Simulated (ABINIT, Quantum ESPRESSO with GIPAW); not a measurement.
# Shieldings in CsH in space group Fm-3m from a nuclear dipole's orbital moment, part 2 of 3

Aim: the absolute shielding of each site of CsH in space group Fm-3m by linear response (GIPAW) and by the converse method, at several levels, with their costs.

ABINIT 10.8.3 and Quantum ESPRESSO with GIPAW.

So far: The structure; GIPAW: ground state; GIPAW: response.

The database entry behind the starting cell differs from later determinations by our own check (0.1 to 0.3 % short, probably kX units), so it need not match the best structure at ambient conditions.

## 4. Converse method: dipole on Cs1; PBE, zora 0, 32 Ha, 4×4×4 (4 shifts)

Level of this step: DFT, PBE, plane-wave PAW (JTH 2.0), scalar-relativistic datasets, non-relativistic dipole terms (zora 0), shielding from the orbital moment that a nuclear dipole induces (ABINIT).

A nuclear dipole of one atomic unit is put on one atom. The ground state with the dipole is followed by the k-derivatives of the wave functions, and the induced orbital moment, with its sign turned, is the shielding tensor applied to the dipole's direction; the site's symmetry gives the rest. The dipole breaks time reversal, so the whole zone is sampled. JTH 2.0 datasets hold the cores' Lamb term.

run.abi

```
ndtset 2
acell 3*1.0 Angstrom
rprim
  0.00000000 3.18800000 3.18800000
  3.18800000 0.00000000 3.18800000
  3.18800000 3.18800000 0.00000000
natom 2
ntypat 2
znucl 55 1
typat 1 2
xred
  0.00000000 0.00000000 0.00000000
  0.50000000 0.50000000 0.50000000
pseudos "Cs_PBE_JTH.xml, H_PBE_JTH.xml"
ecut 32
pawecutdg 64
pawovlp -1
kptopt 3
ngkpt 4 4 4
nshiftk 4
shiftk 0.5 0.5 0.5  0.5 0 0  0 0.5 0  0 0 0.5
nband 5
occopt 1
nsym 1
symmorphi 0
istwfk *1
chkprim 0
chksymbreak 0
chksymtnons 0
optforces 0
optstress 0
pawcpxocc 2
usexcnhat 0
paral_atom 0
paral_kgb 0
prtden 0
prteig 0
prtebands 0
prtgsr 0
natnd 1
iatnd 1
atndlist 1 0 0
tolvrs1 1d-11
nstep1 50
rfddk2 1
rfdir2 1 1 1
iscf2 -3
getwfk2 -1
orbmag2 2
tolwfr2 1d-18
nstep2 30
prtwf2 0
```

Started as:

```sh
abinit run.abi > log
```

Numbers of over 12 decimals in the logs are rounded to 6 here.

The log of the run:

```text
DATASET    1 : space group P1 (#  1); Bravais aP (primitive triclinic)
[...]
Values of the parameters that define the memory need for DATASET  1.
     intxc =       0    ionmov =       0      iscf =      17    lmnmax =      18
     lnmax =       6     mgfft =      45  mpssoang =       3    mqgrid =    3001
     natom =       2  nloc_mem =       2    nspden =       1   nspinor =       1
    nsppol =       1      nsym =       1    n1xccc =       1    ntypat =       2
    occopt =       1   xclevel =       2
       mpw =        3793          nfft =       91125          nkpt =         256
 PAW method is used; the additional fine FFT grid is defined by:
   mgfftf=        64    nfftf =    262144
[...]
DATASET    2 : space group P1 (#  1); Bravais aP (primitive triclinic)
[...]
Values of the parameters that define the memory need for DATASET  2 (RF).
     intxc =       0      iscf =      -3    lmnmax =      18     lnmax =       6
     mgfft =      45  mpssoang =       3    mqgrid =    3001     natom =       2
  nloc_mem =       2    nspden =       1   nspinor =       1    nsppol =       1
      nsym =       1    n1xccc =       1    ntypat =       2    occopt =       1
   xclevel =       2
      nfft =       91125          nkpt =         256
[...]
acell      1.8897261259E+00  1.8897261259E+00  1.8897261259E+00 Bohr
              amu      1.32905430E+02  1.00794000E+00
         atndlist      1.0000000000E+00  0.0000000000E+00  0.0000000000E+00
[...]
ecut      3.20000000E+01 Hartree
           getwfk1          0
           getwfk2         -1
            iatnd        1    0
             iscf1         17
             iscf2         -3
              ixc     -101130
           jdtset        1    2
     [kpt list left out]
           kptopt           3
         kptrlatt        4   -4    4     -4    4    4     -4   -4    4
[...]
natnd           1
            natom           2
            nband           5
           ndtset           2
            ngfft          45      45      45
          ngfftdg          64      64      64
             nkpt         256
            nstep1         50
            nstep2         30
             nsym           1
           ntypat           2
        nucdipmom      1.0000000000E+00  0.0000000000E+00  0.0000000000E+00
[...]
occ      2.000000  2.000000  2.000000  2.000000  2.000000
[...]
optforces           0
        optstress           0
           orbmag1          0
           orbmag2          2
        pawcpxocc           2
        pawecutdg      6.40000000E+01 Hartree
          pawovlp     -1.0000000000E+00
[...]
rfddk1          0
            rfddk2          1
            rprim      0.0000000000E+00  3.1880000000E+00  3.1880000000E+00
[...]
shiftk      5.00000000E-01  5.00000000E-01  5.00000000E-01
          spgroup           1
        symmorphi           0
           tolvrs1     1.00000000E-11
           tolvrs2     0.00000000E+00
           tolwfr1     0.00000000E+00
           tolwfr2     1.00000000E-18
            typat      1  2
        usexcnhat           0
           useylm           1
     [wtk list left out]
[...]
xred      0.0000000000E+00  0.0000000000E+00  0.0000000000E+00
[...]
znucl       55.00000    1.00000
[...]
dimensions: {natom: 2, nkpt: 256, mband: 5, nsppol: 1, nspinor: 1, nspden: 1, mpw: 3793, }
cutoff_energies: {ecut:  32.0, pawecutdg:  64.0, }
electrons: {nelect:   1.00000000E+01, charge:   0.00000000E+00, occopt:   1.00000000E+00, tsmear:   1.00000000E-02, }
[...]
Unit cell volume ucvol=  4.3730207E+02 bohr^3
[...]
Coarse grid specifications (used for wave-functions):
[...]
Fine grid specifications (used for densities):
[...]
5.30459700E+02                                ecore*ucvol(ha*bohr**3)
[...]
solver: {iscf: 17, nstep: 50, nline: 4, wfoptalg: 10, }
tolerances: {tolvrs: 1.00E-11, }
[...]
ETOT  1  -21.031057952342    -2.103E+01 1.164E-01 1.206E+01
 ETOT  2  -21.050266532432    -1.921E-02 2.581E-05 1.169E+00
 ETOT  3  -21.048238266117     2.028E-03 3.316E-05 3.483E-01
 ETOT  4  -21.048981018631    -7.428E-04 3.125E-06 3.133E-02
 ETOT  5  -21.049195915639    -2.149E-04 8.018E-07 1.258E-03
 ETOT  6  -21.049219735466    -2.382E-05 6.083E-08 4.941E-05
 ETOT  7  -21.049221190088    -1.455E-06 2.467E-09 1.570E-05
 ETOT  8  -21.049221276991    -8.690E-08 7.641E-10 8.895E-07
 ETOT  9  -21.049221275584     1.407E-09 5.182E-11 2.445E-08
 ETOT 10  -21.049221275667    -8.253E-11 9.161E-14 9.975E-10
 ETOT 11  -21.049221275668    -1.556E-12 2.185E-15 3.438E-11
 ETOT 12  -21.049221275669    -5.613E-13 1.106E-15 2.682E-12

 At SCF step   12       nres2   =  2.68E-12 < tolvrs=  1.00E-11 =>converged.
[...]
comment   : Summary of ground state results
[...]
etotal    :  -2.10492213E+01
entropy   :   0.00000000E+00
fermie    :  -6.49295344E-03

 Integrated electronic density in atomic spheres:
[...]
f-sum rule ratio=    1.0298899534E+00
 Expectation of eigenvalue derivatives (hartree) for nkpt= 256  k points:
  (in case of degenerate eigenvalues, averaged derivative)
 [levels by k-point left out]

 Nine components of 2nd-order total energy (hartree) are
 1,2,3: 0th-order hamiltonian combined with 1st-order wavefunctions
     kin0=   1.56058928E+01 eigvalue=   3.80391357E+00  local=  -1.16840724E+01  nclr dpl0=   4.42326117E-08
 4,5,6: 1st-order hamiltonian combined with 1st and 0th-order wfs
     kin1=  -1.68037982E+01  Hartree=   0.00000000E+00     xc=   0.00000000E+00  nclr dpl1=  -9.85354467E-11
 7,8,9: eventually, occupation + non-local contributions
    edocc=   0.00000000E+00     enl0=   1.71444073E+00   enl1=  -2.27912675E+00
 10: eventually, PAW "on-site" Hxc contribution: epaw1=   0.00000000E+00
 1-10 gives the relaxation energy (to be shifted if some occ is /=2.0)
   erelax=  -9.64275029E+00
 11 Contribution from 1st-order change of wavefunctions overlap
 eovl1 =  -1.01287819E-01
  No Ewald or frozen-wf contrib.: the relaxation energy is the total one
 2DEtotal=   -0.9642750295E+01 Ha. Also 2DEtotal=   -0.262392602737E+03 eV
    (  non-var. 2DEtotal :   -9.6427502942E+00 Ha)
[...]
symkpt : not enough symmetry to change the number of k points.

 Initialisation of the first-order wave-functions :
  ireadwf=   0
[...]
solver: {iscf: -3, nstep: 30, nline: 4, wfoptalg: 10, }
tolerances: {tolwfr: 1.00E-18, }
[...]
ETOT  2  -9.642749     -7.656E-03 6.977E-06 0.000E+00
 ETOT  3  -9.642750     -1.171E-06 5.943E-09 0.000E+00
 ETOT  4  -9.642750     -6.476E-10 2.718E-12 0.000E+00
 ETOT  5  -9.642750     -3.393E-13 6.413E-15 0.000E+00
 ETOT  6  -9.642750      0.000E+00 8.145E-17 0.000E+00
 ETOT  7  -9.642750      3.375E-14 9.950E-19 0.000E+00

 At SCF step    7   max residual=  9.95E-19 < tolwfr=  1.00E-18 =>converged.
[...]
----iterations are completed or convergence reached----
[...]
f-sum rule ratio=    1.0298899489E+00
 Expectation of eigenvalue derivatives (hartree) for nkpt= 256  k points:
  (in case of degenerate eigenvalues, averaged derivative)
 [levels by k-point left out]

 Nine components of 2nd-order total energy (hartree) are
 1,2,3: 0th-order hamiltonian combined with 1st-order wavefunctions
     kin0=   1.56058927E+01 eigvalue=   3.80391357E+00  local=  -1.16840724E+01  nclr dpl0=   4.42326135E-08
 4,5,6: 1st-order hamiltonian combined with 1st and 0th-order wfs
     kin1=  -1.68037981E+01  Hartree=   0.00000000E+00     xc=   0.00000000E+00  nclr dpl1=  -9.85361957E-11
 7,8,9: eventually, occupation + non-local contributions
    edocc=   0.00000000E+00     enl0=   1.71444073E+00   enl1=  -2.27912675E+00
 10: eventually, PAW "on-site" Hxc contribution: epaw1=   0.00000000E+00
 1-10 gives the relaxation energy (to be shifted if some occ is /=2.0)
   erelax=  -9.64275026E+00
 11 Contribution from 1st-order change of wavefunctions overlap
 eovl1 =  -1.01287818E-01
  No Ewald or frozen-wf contrib.: the relaxation energy is the total one
 2DEtotal=   -0.9642750256E+01 Ha. Also 2DEtotal=   -0.262392601695E+03 eV
    (  non-var. 2DEtotal :   -9.6427502554E+00 Ha)
[...]
symkpt : not enough symmetry to change the number of k points.

 Initialisation of the first-order wave-functions :
  ireadwf=   0
[...]
solver: {iscf: -3, nstep: 30, nline: 4, wfoptalg: 10, }
tolerances: {tolwfr: 1.00E-18, }
[...]
ETOT  2  -9.642749     -7.656E-03 6.977E-06 0.000E+00
 ETOT  3  -9.642750     -1.171E-06 5.943E-09 0.000E+00
 ETOT  4  -9.642750     -6.476E-10 2.718E-12 0.000E+00
 ETOT  5  -9.642750     -3.766E-13 6.413E-15 0.000E+00
 ETOT  6  -9.642750     -2.309E-14 8.145E-17 0.000E+00
 ETOT  7  -9.642750      1.776E-14 9.950E-19 0.000E+00

 At SCF step    7   max residual=  9.95E-19 < tolwfr=  1.00E-18 =>converged.
[...]
----iterations are completed or convergence reached----
[...]
f-sum rule ratio=    1.0298899541E+00
 Expectation of eigenvalue derivatives (hartree) for nkpt= 256  k points:
  (in case of degenerate eigenvalues, averaged derivative)
 [levels by k-point left out]

 Nine components of 2nd-order total energy (hartree) are
 1,2,3: 0th-order hamiltonian combined with 1st-order wavefunctions
     kin0=   1.56058928E+01 eigvalue=   3.80391357E+00  local=  -1.16840725E+01  nclr dpl0=   4.42326116E-08
 4,5,6: 1st-order hamiltonian combined with 1st and 0th-order wfs
     kin1=  -1.68037982E+01  Hartree=   0.00000000E+00     xc=   0.00000000E+00  nclr dpl1=  -9.85358384E-11
 7,8,9: eventually, occupation + non-local contributions
    edocc=   0.00000000E+00     enl0=   1.71444074E+00   enl1=  -2.27912675E+00
 10: eventually, PAW "on-site" Hxc contribution: epaw1=   0.00000000E+00
 1-10 gives the relaxation energy (to be shifted if some occ is /=2.0)
   erelax=  -9.64275030E+00
 11 Contribution from 1st-order change of wavefunctions overlap
 eovl1 =  -1.01287819E-01
  No Ewald or frozen-wf contrib.: the relaxation energy is the total one
 2DEtotal=   -0.9642750300E+01 Ha. Also 2DEtotal=   -0.262392602884E+03 eV
    (  non-var. 2DEtotal :   -9.6427502996E+00 Ha)
[...]
Orbital magnetic moment computed with DFPT derivative wavefunctions

 Orbital magnetic moment, Cartesian directions :
 -5.36464728E-03 -6.72321253E-10  5.73544074E-10

 Chern vector, Cartesian directions :
 -5.81931733E-07  1.35874613E-11 -1.42894375E-11

 Orbital magnetic moment, term-by-term breakdown :
     rho(1) CC :  -4.93850799E-03 -7.17914498E-10  6.09698495E-10
    rho(1) VV1 :  -1.18230443E-03 -5.52745227E-12 -6.12845011E-12
    rho(1) VV2 :   1.55046744E-05 -2.75046176E-12  1.19957999E-12
     rho(0) NL :   6.62304011E-03  8.63024490E-11 -3.54137719E-11
   <L_R> terms :   1.07511498E-04 -3.24368452E-11  4.19041642E-12
 <A0.An> terms :  -5.13709454E-06  5.55483436E-15 -2.19506963E-15
    Lamb terms :  -5.98475404E-03  0.00000000E+00  0.00000000E+00
 Chern vector, term-by-term breakdown :
  Ch CC :  -5.07838632E-06  1.35501308E-11 -1.43580643E-11
 Ch vv1 :   4.49645459E-06  3.73305190E-14  6.86268212E-14
 Ch vv2 :   5.05820945E-22  7.79708074E-23 -3.42942841E-21
[...]
---- first-order wavefunction calculations are completed ----

 respfn : d/dk was computed, but no 2DTE, so no DDB output.

== END DATASET(S) ==

[key lines of the parts left out:]
Total energy DC (eV): -2.11910191650887E+05
```

Along the dipole the shielding is 5364.6 ppm. The Chern vector, which should vanish, has length 5.8e-07. In mesh series on salts like this, lengths over 2.5e-7 went with errors from several ppm on light ions to many hundreds on heavy ones, so the run counts as not converged.

## 5. Converse method: dipole on Cs1; PBE, zora 0, 32 Ha, 3×3×3 (4 shifts)

Against the first converse run the mesh is changed, to see how fast the orbital moment converges.

run.abi: that of step 4 with these lines changed.

```diff
@@ -18,3 +18,3 @@
 kptopt 3
-ngkpt 4 4 4
+ngkpt 3 3 3
 nshiftk 4
```

Started as:

```sh
abinit run.abi > log
```

The log of the run:

```text
[... set-up and SCF cycles left out ...]

 Orbital magnetic moment computed with DFPT derivative wavefunctions

 Orbital magnetic moment, Cartesian directions :
 -5.29444347E-03  1.60690012E-10  7.43277150E-10

 Chern vector, Cartesian directions :
  3.70611782E-06  5.12093617E-12 -7.97546206E-12

 Orbital magnetic moment, term-by-term breakdown :
     rho(1) CC :  -4.85397315E-03  2.22921082E-10  1.00657764E-09
    rho(1) VV1 :  -1.19644282E-03 -1.06766041E-12  2.49273231E-11
    rho(1) VV2 :   1.55088723E-05 -2.01434085E-12  5.16382331E-12
     rho(0) NL :   6.62294683E-03 -1.28999475E-10 -2.52190036E-10
   <L_R> terms :   1.07411920E-04  6.98557450E-11 -4.12027918E-11
 <A0.An> terms :  -5.14107344E-06 -5.33799562E-15  1.18789301E-15
    Lamb terms :  -5.98475404E-03  0.00000000E+00  0.00000000E+00
 Chern vector, term-by-term breakdown :
  Ch CC :  -7.85652998E-07  5.13144218E-12 -7.78930662E-12
 Ch vv1 :   4.49177082E-06 -1.05059769E-14 -1.86155441E-13
 Ch vv2 :   2.71042271E-20 -2.67967492E-20 -4.28340450E-21
[...]
---- first-order wavefunction calculations are completed ----

 respfn : d/dk was computed, but no 2DTE, so no DDB output.

== END DATASET(S) ==
```

Along the dipole the shielding is 5294.4 ppm. The Chern vector, which should vanish, has length 3.7e-06. In mesh series on salts like this, lengths over 2.5e-7 went with errors from several ppm on light ions to many hundreds on heavy ones, so the run counts as not converged.

## 6. Converse method: dipole on Cs1; PBE, zora 3, 32 Ha, 3×3×3 (4 shifts)

Against a zora 0 run on the same mesh, two-component wave functions with spin-orbit coupling and the ZORA dipole terms are switched on, to see what they add.

run.abi: that of step 5 with these lines changed.

```diff
@@ -21,4 +21,6 @@
 shiftk 0.5 0.5 0.5  0.5 0 0  0 0.5 0  0 0 0.5
-nband 5
+nband 10
 occopt 1
+zora 3
+nspinor 2
 nsym 1
```

Started as:

```sh
abinit run.abi > log
```

The log of the run:

```text
[... set-up and SCF cycles left out ...]

 Orbital magnetic moment computed with DFPT derivative wavefunctions

 Orbital magnetic moment, Cartesian directions :
 -5.34786556E-03  2.16764787E-09  5.86571012E-10

 Chern vector, Cartesian directions :
  1.17941435E-06 -1.76016114E-11  4.38003494E-12

 Orbital magnetic moment, term-by-term breakdown :
     rho(1) CC :  -3.66325009E-03  1.94341228E-09  4.44092879E-11
    rho(1) VV1 :  -7.81602527E-04 -9.16776803E-12  7.85533025E-12
    rho(1) VV2 :   7.94949332E-07  2.56818665E-12 -2.72283774E-12
     rho(0) NL :   5.01288000E-03  1.74847531E-10  4.69167366E-10
   <L_R> terms :   7.32648783E-05  5.59891229E-11  6.78628918E-11
 <A0.An> terms :  -5.19872439E-06 -1.47923152E-15 -1.02705905E-15
    Lamb terms :  -5.98475404E-03  0.00000000E+00  0.00000000E+00
 Chern vector, term-by-term breakdown :
  Ch CC :  -2.30069973E-06 -1.76807196E-11  4.47269903E-12
 Ch vv1 :   3.48011408E-06  7.91082090E-14 -9.26640838E-14
 Ch vv2 :   7.74241053E-22  8.77009486E-22 -7.86577467E-22
[...]
---- first-order wavefunction calculations are completed ----

 respfn : d/dk was computed, but no 2DTE, so no DDB output.

== END DATASET(S) ==
```

Along the dipole the shielding is 5347.9 ppm. The Chern vector, which should vanish, has length 1.2e-06. In mesh series on salts like this, lengths over 2.5e-7 went with errors from several ppm on light ions to many hundreds on heavy ones, so the run counts as not converged.

[end of part 2 of 3]

[Banner, clock, file and dataset-listing lines were taken out of the logs.]

[Logs are printed without paths, hosts, clocks, repeated set-up lines and the standing remarks that a program may print on its own settings, such as how far it seeks lower states.]

[Hosts, paths, dates, database ids (printed as entryN), source tags and the programs' standing remarks are cut or masked in the printed files.]

[This study's Quantum ESPRESSO runs used a patched development version (8.0dev).]
